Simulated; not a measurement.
# CdF2 (model structure): what the settings do to the optical spectrum, part 2 of 2

Aim: to see which settings the spectrum of CdF2 (model structure) depends on, and what each costs. The cell was made here by substitution or stacking, whether or not such a phase is known.

DFT, PBE, plane-wave PAW, default files, scalar-relativistic, independent-particle optical response without local fields.

So far. Step 4 (Functional r2SCAN): The static polarisability goes from 0.619 to 0.534 Å, the least direct gap goes from 3.87 to 4.56 eV and the onset goes from 4.86 to 5.56 eV, at 2.0 times the base run's time. Step 5 (Sum at the mesh points, 15×15×1): The static polarisability hardly moves (0.6194 to 0.6196 Å) and the least direct gap stays at 3.87 eV, in 77 % of the base run's time.

### Step 6. Another setting tried

In this try the input is made faulty on purpose, to show what that does.

The cell differs from the one that the last finished run ended in (a 3.552 → 6.712 Å, b 3.552 → 6.712 Å, c 16.990 → 32.106 Å).

Contents of input.yaml:

```yaml
crystal:
  lattice:
    - [6.71157098, 0.0127894, 0.0]
    - [3.34443309, 5.81957083, 0.0]
    - [0.0, 0.0, 32.10644644]
  atoms:
    - { symbol: Cd, position: [0.6671709133, 0.6654930167, 0.5] }
    - { symbol: F, position: [0.0004977032, -0.0011693588, 0.5585402458] }
    - { symbol: F, position: [0.3338441235, 0.3321553922, 0.4414597542] }
kpoints:
  mp_grid: { grid: [9, 9, 1] }
scf:
  occupations: { method: fixed }
  max_iter: 75
hamiltonian:
  xc: pbe
  pseudopotentials: { kind: paw }
output:
  optics:
    e_range: [0, 10]
    de: 0.05
    sigma: 0.15
    nscf_kmesh: { grid: [15, 15, 1] }
    bands: { spectra_wanted_up_to: 10 }
```

Started as:

```sh
$ dft run input.yaml --threads 4 --pin off --max-ram 8192MiB --backend cpu --events-out ev --progress --plain --runs-dir out
```

Numbers of over 12 decimals in the logs are rounded to 6 here.

The log of the run:

```text
Warning: 2 symmetry operations that the atoms keep within the bar at which the run's group was sought (crystal.symmetry.tolerance 1.0e-5, or twice it) were not taken beside the 2 unitary ones that the detection took (of a slab, those that keep its plane). If the more symmetric cell is meant, write the vectors of crystal.lattice to more decimals, or, with the positions in fractional coordinates, give it by lengths and [...]
Engine: dft, x86_64-unknown-linux-gnu
Pseudopotentials: kind: paw
Pseudopotential: Cd, paw, valence charge 20, recommended cutoff 420 eV (normal), Cd.paw
Pseudopotential: F, paw, valence charge 7, recommended cutoff 420 eV (normal), F.paw
Functional definition: PBE
  parameter kappa = 0.804
  parameter beta = 0.066725
  exchange = pbe_x(kappa = kappa, mu = beta*pi^2/3)
  correlation = pbe_c(beta = beta)
Crystal: 3 atoms, lattice volume = 1252.655 Å³
Basis set: ecut = 420 eV, 24479 PW (Γ)
Bands: 21, of which v1, the nominal top of the filled ones, is band 17 counted from 1 (16 counted from 0)
Symmetry: 2 space group operations
Space group: P-1 (ITA 2), of the structure as read, at distance tolerance 1.1e-4 Å
k-points: 41 of 81
Non-local potential: Cd, projectors of the file, l = 0: 3, l = 1: 2, l = 2: 2, l = 3: 1
Non-local potential: F, projectors of the file, l = 0: 2, l = 1: 2, l = 2: 1
PAW form: soft (Blöchl's): semilocal exchange-correlation on the pseudo side does not see the compensation charge
PAW one-centre angular grid: Cd, 590 points (default); XC on 64 Gauss nodes
PAW one-centre angular grid: F, 110 points (default); XC on 64 Gauss nodes
Initial density: superposition of atomic densities (neutral atoms: chi_scale 0, normalization atom), corrected by the library's trained network
Initial wavefunctions: pseudopotential atomic-orbital guess
Functional: x = pbe(κ = 0.804, μ = 0.219515), c = pbe(β = 0.066725)
SCF iter   1: F=—  HF=-9866.492530 eV  |F-HF|=—  |Δ(HF+E_count)|=         —  Δρ=2.30e-2  dr2=1.33e1  ethr=1.77e-3  ⟨swp⟩=5.3  Hψ=3468  notcnv=0  defer=65
preconditioner: auto → Resta (q_TF=auto, 1.496 Å⁻¹)  ε∞=1.4  [insulator: Δε(μ)=2.131 eV  Ē_g=8.101 eV  n_scr=80 (ndim 8)  ℏωp=4.9 eV  f_vac=0.876  ε∞_Penn≈1.4  vacuum switching on, ρ_ref=4.8e-3 e/Å³]
SCF iter   2: F=—  HF=-9872.121131 eV  |F-HF|=—  |Δ(HF+E_count)|=    5.63e0  Δρ=5.98e-2  dr2=5.02e1  ethr=1.77e-3  ⟨swp⟩=4.3  Hψ=2740  notcnv=0  defer=42  recentre
SCF iter   3: F=—  HF=-9863.994898 eV  |F-HF|=—  |Δ(HF+E_count)|=    8.13e0  Δρ=1.01e-2  dr2=9.26e-1  ethr=1.77e-3  ⟨swp⟩=4.0  Hψ=2345  notcnv=0  defer=62
SCF iter   4: F=—  HF=-9864.023329 eV  |F-HF|=—  |Δ(HF+E_count)|=   2.84e-2  Δρ=8.86e-3  dr2=2.30e0  ethr=1.77e-3  ⟨swp⟩=2.0  Hψ=1230  notcnv=0  defer=2  recentre
[...]
SCF iter  13: F=—  HF=-9863.940522 eV  |F-HF|=—  |Δ(HF+E_count)|=   8.59e-7  Δρ=8.98e-5  dr2=2.02e-4  ethr=1.38e-7  ⟨swp⟩=2.4  Hψ=1329  notcnv=0
SCF iter  14: F=—  HF=-9863.940517 eV  |F-HF|=—  |Δ(HF+E_count)|=   4.67e-6  Δρ=3.32e-5  dr2=7.36e-6  ethr=1.38e-7  ⟨swp⟩=1.0  Hψ=861  notcnv=0
SCF iter  15: F=—  HF=-9863.940513 eV  |F-HF|=—  |Δ(HF+E_count)|=   4.21e-6  Δρ=1.72e-5  dr2=5.83e-6  ethr=2.17e-8  ⟨swp⟩=1.0  Hψ=861  notcnv=0
SCF iter  16: F=—  HF=-9863.940509 eV  |F-HF|=—  |Δ(HF+E_count)|=   4.27e-6  Δρ=1.73e-6  dr2=3.49e-8  ethr=1.71e-8  ⟨swp⟩=1.0  Hψ=861  notcnv=0
SCF iter  17: F=—  HF=-9863.940521 eV  |F-HF|=—  |Δ(HF+E_count)|=   1.21e-5  Δρ=9.67e-7  dr2=2.09e-8  ethr=1.03e-10  ⟨swp⟩=1.1  Hψ=884  notcnv=0
SCF iter  18: F=—  HF=-9863.940521 eV  |F-HF|=—  |Δ(HF+E_count)|=  1.78e-10  Δρ=6.18e-7  dr2=6.79e-9  ethr=6.16e-11  ⟨swp⟩=1.0  Hψ=861  notcnv=0
SCF iter  19: F=—  HF=-9863.940521 eV  |F-HF|=—  |Δ(HF+E_count)|=  1.82e-10  Δρ=1.37e-7  dr2=2.65e-10  ethr=2.00e-11  ⟨swp⟩=1.0  Hψ=861  notcnv=0
SCF iter  20: F=-9863.940521 eV  HF=-9863.940521 eV  |F-HF|=7.28e-12  |Δ(HF+E_count)|=  3.64e-12  Δρ=2.26e-8  dr2=7.39e-12  ethr=1.00e-12  ⟨swp⟩=1.0  Hψ=1886  notcnv=0
SCF 1 converged in 20 iterations: F = -9863.940521 eV  dr2 = 7.39e-12
[...]
NSCF: frozen V_eff on 113 k-points
WARN: the run was ended behind the SCF: a stop after 0 completed Lanczos steps of the optical spectra's completion. The result of record stands; what else was asked for is given out only as far as it was finished by then, or is formed of that. The run will not end as completed
SCF converged after 20 iterations
Free energy (F): -9863.940521 eV
Harris-Foulkes:  -9863.940521 eV  (|F-HF|=7.28e-12)
Internal energy: -9863.940521 eV  (E = F + TS)
E sigma→0 (E₀):  -9863.940521 eV
Fermi energy:    -7.735815 eV
--- Per-component energies (eV) ---
  E_band       = -990.861137
  E_kinetic    = 906.155895
  E_local      = -17681.955976  (includes V_loc(G=0)·N_el)
  E_nonlocal   = 182.171026
  E_hartree    = 8345.877068
  E_xc         = -328.936112
  E_vxc        = -415.777649  (∫ρ·V_xc dr)
  E_paw        = -4484.011613  (= ΣΔE_a)
  E_vpaw       = -673.212644  (= ΣTr[D̂ρ^β])
  E_aug_tail   = 0.004038  (compensation charges beyond the density's cutoff)
  E_ewald      = 3196.755154
  E_smearing   = -0.000000  (= −TS)
  E_closure    = -0.000000  (closes the sum)
  Σ components = -9863.940521   (vs F -9863.940521, Δ=0.00e0)
--- Band table (eV; the first three rows and the last of 41) ---
  k-point 0: bands = [... 13 lower, -7.7919, -7.7876, -7.7876, -7.7358, -7.6433, -2.5126, -2.0410, -2.0404]
  k-point 1: bands = [... 13 lower, -7.7929, -7.7868, -7.7807, -7.7362, -7.6375, -2.4930, -2.1420, -2.0552]
  k-point 2: bands = [... 13 lower, -7.7943, -7.7856, -7.7675, -7.7371, -7.6219, -2.4423, -2.3527, -2.0911]
  k-point 40: bands = [... 13 lower, -7.7965, -7.7855, -7.7477, -7.7412, -7.5859, -2.6491, -2.3272, -2.2173]
Error: SIGTERM received: cancelled by the caller after 0 completed Lanczos steps of the optical spectra's completion, in an analysis behind the self-consistent cycle: that cycle's result was reported, and what else the deck asks for behind it is given out only as far as it was finished by then, or is formed of that: a new run makes the rest, from the state that this one saved, where it saved one
```

The job ended after 2.3 min (4 threads of AMD EPYC 9R45, shared host; peak memory 4.2 GiB).

Reading the cycles: dr2 is the Hartree energy of the density residual (eV), the measure of convergence; HF is the Harris–Foulkes estimate of the energy, which meets the free energy F at convergence.

The run was cut off at the time limit after its SCF cycle had converged; no result of it is taken.

The program's message: “Error: SIGTERM received: cancelled by the caller after 0 completed Lanczos steps of the optical spectra's completion, in an analysis behind the self-consistent cycle: that cycle's result was reported, …”

The fault put into the input: a lattice typed in bohr (crystal.lattice).

The cure is to go back to the base run's input.

### Step 7. Settings drawn wide

A setting or two is moved away from the usual value to see whether the spectrum cares.

input.yaml, the sections that differ from step 6:

```yaml
crystal:
  lattice:
    - [3.5516104583, 0.0067678617, 0.0]
    - [1.7697977974, 3.0795842981, 0.0]
    - [0.0, 0.0, 16.99]
  atoms:
    - { symbol: Cd, position: [0.6671709133, 0.6654930167, 0.5] }
    - { symbol: F, position: [0.0004977032, -0.0011693588, 0.5585402458] }
    - { symbol: F, position: [0.3338441235, 0.3321553922, 0.4414597542] }
scf:
  occupations: { method: fixed }
  algorithm: density_mixing
hamiltonian:
  xc: pbe
  pseudopotentials: { kind: paw_fr }
magnetization:
  noncollinear: true
  spin_orbit: true
# kpoints, output: as in step 6
```

The log of the run:

```text
[...]
Crystal: 3 atoms, lattice volume = 185.624 Å³
Basis set: ecut = 420 eV, 3591 PW (Γ)
Bands: 42, of which v1, the nominal top of the filled ones, is band 34 counted from 1 (33 counted from 0)
[...]
k-points: 41 of 81
[...]
SCF 1 converged in 10 iterations: F = -9874.642776 eV  dr2 = 1.84e-12
[...]
SCF converged after 10 iterations
Magnetization: |M| = 0.0000 μB,  M = (+0.0000, +0.0000, +0.0000) μB
[...]
Free energy (F): -9874.642776 eV
[...]
Fermi energy:    -5.560092 eV
[...]
(head of the table of spectra)
# eps_inf(xx yy zz) = 1.459072 1.459093 1.368542
# eps_inf_bands = all
# eps_inf_summed_bands(xx yy zz) = 1.331908 1.331928 1.235098
# eps_inf_completed(xx yy zz) = 1.459072 1.459093 1.368542
# k_sum = mesh_cells
# eps2_relative_error = 0.0011
# eps_inf_relative_error = 0.0057
# f_sum_n_eff(xx yy zz) = 4.895707 4.895726 4.369769 of n_electrons = 34.000000
# f_sum_n_eff_momentum_only(xx yy zz) = 3.781923 3.781246 3.107435
# n_bands = 56
# n_bands_set_by = photon_energy
# valid_up_to_ev = 14.011489
# evaluated_top_ev = 115.700000
# all_electron_strengths = true
# band_completion = completed
# lanczos_steps = 12
# wanted_up_to_ev = 10.000000
# change_inside_cells = 0.0012 (estimated)
```

It took 97 s on 4 threads; peak memory 3.9 GiB; 6 min of CPU time.

Read-outs, printed or worked out from the files:

```
static polarisability along x                         : 0.6207 Å
onset (0.5 % absorbance, or the direct gap if higher) : 4.852 eV
strongest absorbance peak                             : 9.462 eV
peak absorbance                                       : 7.494 %
least direct gap on the mesh                          : 3.833 eV
bands summed                                          : 56
spectra valid up to                                   : 14.01 eV
program's estimate of the k-sum error in Im epsilon   : 0.11 %
electrons in the f-sum                                : 4.896
```

The absorbance of the free sheet has structure finer than the step of the table below, so its rows give means over 0.5 eV, whole bins alone (the curve runs from 0 to 10 eV). Peaks (eV: height): base run 9.50: 7.47; settings drawn wide 9.45: 7.49.

The runs together. Absorbance of the free sheet against photon energy; means over each step:

| photon energy (eV) | base run (%) | settings drawn wide (%) |
| --- | --- | --- |
| 3.5 | 2.4e-4 | 3.2e-4 |
| 4.0 | 0.0559 | 0.0575 |
| 4.5 | 0.215 | 0.218 |
| 5.0 | 1.55 | 1.54 |
| 5.5 | 2.49 | 2.49 |
| 6.0 | 2.22 | 2.23 |
| 6.5 | 2.03 | 2.03 |
| 7.0 | 1.94 | 1.96 |
| 7.5 | 2.66 | 2.67 |
| 8.0 | 2.60 | 2.59 |
| 8.5 | 2.80 | 2.80 |
| 9.0 | 4.07 | 4.11 |
| 9.5 | 6.40 | 6.42 |

The static polarisability hardly moves (0.6194 to 0.6207 Å), the least direct gap goes from 3.87 to 3.83 eV and the onset hardly moves (4.856 to 4.852 eV), at 5.2 times the base run's time.

### Step 8. Open boundary along the normal

A sheet's results per area should not hang on the cell's height; this step tests that.

input.yaml, the sections that differ from step 7:

```yaml
crystal:
  lattice:
    - [3.5516104583, 0.0067678617, 0.0]
    - [1.7697977974, 3.0795842981, 0.0]
    - [0.0, 0.0, 16.99]
  atoms:
    - { symbol: Cd, position: [0.6671709133, 0.6654930167, 0.5] }
    - { symbol: F, position: [0.0004977032, -0.0011693588, 0.5585402458] }
    - { symbol: F, position: [0.3338441235, 0.3321553922, 0.4414597542] }
  periodic: [true, true, false]
scf:
  occupations: { method: fixed }
hamiltonian:
  xc: pbe
  pseudopotentials: { kind: paw }
# kpoints, output: as in step 7
# magnetization: removed
```

The log of the run:

```text
[...]
Crystal: 3 atoms, lattice volume = 303.493 Å³
Basis set: ecut = 420 eV, 5871 PW (Γ)
Bands: 21, of which v1, the nominal top of the filled ones, is band 17 counted from 1 (16 counted from 0)
[...]
k-points: 41 of 81
[...]
SCF 1 converged in 9 iterations: F = -9871.956594 eV  dr2 = 2.77e-12
[...]
SCF converged after 9 iterations
Free energy (F): -9871.956594 eV
[...]
Fermi energy:    -8.791672 eV
[...]
(head of the table of spectra)
# eps_inf(xx yy zz) = 1.280322 1.280329 1.225007
# eps_inf_bands = all
# eps_inf_summed_bands(xx yy zz) = 1.199710 1.199718 1.139725
# eps_inf_completed(xx yy zz) = 1.280322 1.280329 1.225007
# k_sum = mesh_cells
# eps2_relative_error = 0.0016
# eps_inf_relative_error = 0.0060
# f_sum_n_eff(xx yy zz) = 4.690340 4.690135 4.110763 of n_electrons = 34.000000
# f_sum_n_eff_momentum_only(xx yy zz) = 3.658198 3.658592 2.942285
# n_bands = 30
# n_bands_set_by = photon_energy
# valid_up_to_ev = 13.737683
# evaluated_top_ev = 114.950000
# all_electron_strengths = true
# band_completion = completed
# lanczos_steps = 12
# wanted_up_to_ev = 10.000000
# change_inside_cells = 0.0008 (estimated)
```

Elapsed: 27 s, on 4 threads; peak memory 2.1 GiB.

This step gave:

| Quantity | Value |
| --- | --- |
| static polarisability along x | 0.6197 Å |
| onset (0.5 % absorbance, or the direct gap if higher) | 4.856 eV |
| strongest absorbance peak | 9.482 eV |
| peak absorbance | 7.333 % |
| least direct gap on the mesh | 3.872 eV |
| bands summed | 30 |
| spectra valid up to | 13.74 eV |
| program's estimate of the k-sum error in Im epsilon | 0.16 % |
| electrons in the f-sum | 4.690 |

The runs together. The absorbance of the free sheet by photon energy; read off at these points:

| photon energy (eV) | base run (%) | open boundary along the normal (%) |
| --- | --- | --- |
| 3.500 | 0 | 0 |
| 3.750 | 0.00244 | 0.00244 |
| 4.000 | 0.0495 | 0.0495 |
| 4.250 | 0.134 | 0.134 |
| 4.500 | 0.215 | 0.215 |
| 4.750 | 0.308 | 0.308 |
| 5.000 | 1.52 | 1.52 |
| 5.200 | 2.75 | 2.75 |
| 5.250 | 2.73 | 2.73 |
| 5.500 | 2.47 | 2.47 |
| 5.750 | 2.33 | 2.33 |
| 6.000 | 2.22 | 2.22 |
| 6.250 | 2.12 | 2.12 |
| 6.500 | 2.03 | 2.03 |
| 6.750 | 1.95 | 1.95 |
| 7.000 | 1.87 | 1.87 |
| 7.250 | 2.26 | 2.27 |
| 7.500 | 2.76 | 2.75 |
| 7.750 | 2.68 | 2.68 |
| 8.000 | 2.58 | 2.58 |
| 8.250 | 2.58 | 2.58 |
| 8.500 | 2.78 | 2.78 |
| 8.750 | 3.07 | 3.07 |
| 9.000 | 3.83 | 3.92 |
| 9.250 | 5.80 | 5.89 |
| 9.500 | 7.47 | 7.31 |
| 9.750 | 4.12 | 4.02 |
| 10.000 | 2.50 | 2.52 |

The static polarisability hardly moves (0.6194 to 0.6197 Å), the least direct gap stays at 3.87 eV and the onset stays at 4.86 eV, at 1.4 times the base run's time.

### Step 9. Runs side by side

Missteps, static runs and runs along another axis are left out of this table.

Times are for 4 threads of AMD EPYC 9R45, shared host. The runs compared:

| no. | run | static polarisability along x (Å) | least direct gap on the mesh (eV) | time | memory (GiB) |
| --- | --- | --- | --- | --- | --- |
| 1 | spectrum | 0.6194 | 3.872 | 19 s | 1.5 |
| 2 | functional r2SCAN | 0.5338 | 4.565 | 37 s | 2.1 |
| 3 | sum at the mesh points, 15×15×1 (k not converged) | 0.6196 | 3.872 | 14 s | 1.2 |
| 4 | settings drawn wide | 0.6207 | 3.833 | 97 s | 3.9 |
| 5 | open boundary along the normal | 0.6197 | 3.872 | 27 s | 2.1 |

### Step 10. What came out

```yaml
static_polarisability_along_x: 0.619 Å
onset_0p5_absorbance_or_the_direct_gap_if_higher: 4.86 eV
strongest_absorbance_peak: 9.49 eV
peak_absorbance: 7.48 %
```

What this shows: The static polarisability, missteps apart, moves most in “functional r2SCAN” (-14 %). It changes by under 1 % in “settings drawn wide”, “open boundary along the normal” and “sum at the mesh points, 15×15×1”. The absorbance passes 0.5 % only at 4.86 eV, 0.98 eV above the least direct gap: the lowest transitions are weak or forbidden for this polarisation, or few states take part. Across the runs of step 9 the static polarisability along x runs from 0.534 Å (functional r2SCAN) to 0.621 Å (settings drawn wide), while the wall time spans a factor of 6.8. Excitons and phonon-assisted transitions are missing, and so are local fields; PBE gaps are as a rule too small, which pulls the onset down and the polarisability up. In the base run ε includes the program's bounded estimate of what the bands above those summed add. In the base run the cell is 17.0 Å high, and the in-plane polarisability is (ε − 1) times that height over 4π; a run in another cell uses its own height. Besides steps told in other documents, this task had 1 step that ran out of time; those not told in a step above aren't shown.

[Logs are printed without paths, hosts, clocks, repeated set-up lines and the standing remarks that a program may print on its own settings, such as how far it seeks lower states.]

[Hosts, paths, dates, database ids (printed as entryN), source tags and the programs' standing remarks are cut or masked in the printed files.]
